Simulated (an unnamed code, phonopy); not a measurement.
Computed results, one entry a study.

```xyz
1
Lattice="0.000 2.001 2.001 2.001 0.000 2.001 2.001 2.001 0.000" Properties=species:S:1:pos:R:3 pbc="T T T" subject="Ag (Silver, Fm-3m): phonons against volume" method="DFT LDA, scalar-relativistic, plane waves, PAW; PAW set soft_1" program="unnamed code and phonopy 4.10.0" settings_of_one_run="cutoff 420 eV, 20×20×20 k-mesh, Methfessel-Paxton occupations, smearing width 0.2 eV, search for lower states off, 4×4×4 q-mesh, PAW set soft 1" cost="14 runs, 9.3 min in all on 8 threads of Arm Neoverse V1, shared host (the runs of this entry)" notes="The fit leaves out the electrons’ free energy, which adds to C_P and to the expansion of a metal at high temperature." volume_expansion_coefficient_at_300_k="49.92 1e-6/K" isothermal_bulk_modulus_at_300_k="126.5 GPa" c_p_at_300_k="25.20 J/mol-atom/K" grueneisen_parameter_at_300_k="2.552" mean_mode_grueneisen_parameter_at_300_k="2.49"
Ag    0.000    0.000    0.000
```

[Logs are printed without paths, hosts, clocks, repeated set-up lines and the standing remarks that a program may print on its own settings, such as how far it seeks lower states.]

[Hosts, paths, dates, database ids (printed as entryN), source tags and the programs' standing remarks are cut or masked in the printed files.]

[A step with changed settings may run another functional than the one named; its input shows which.]
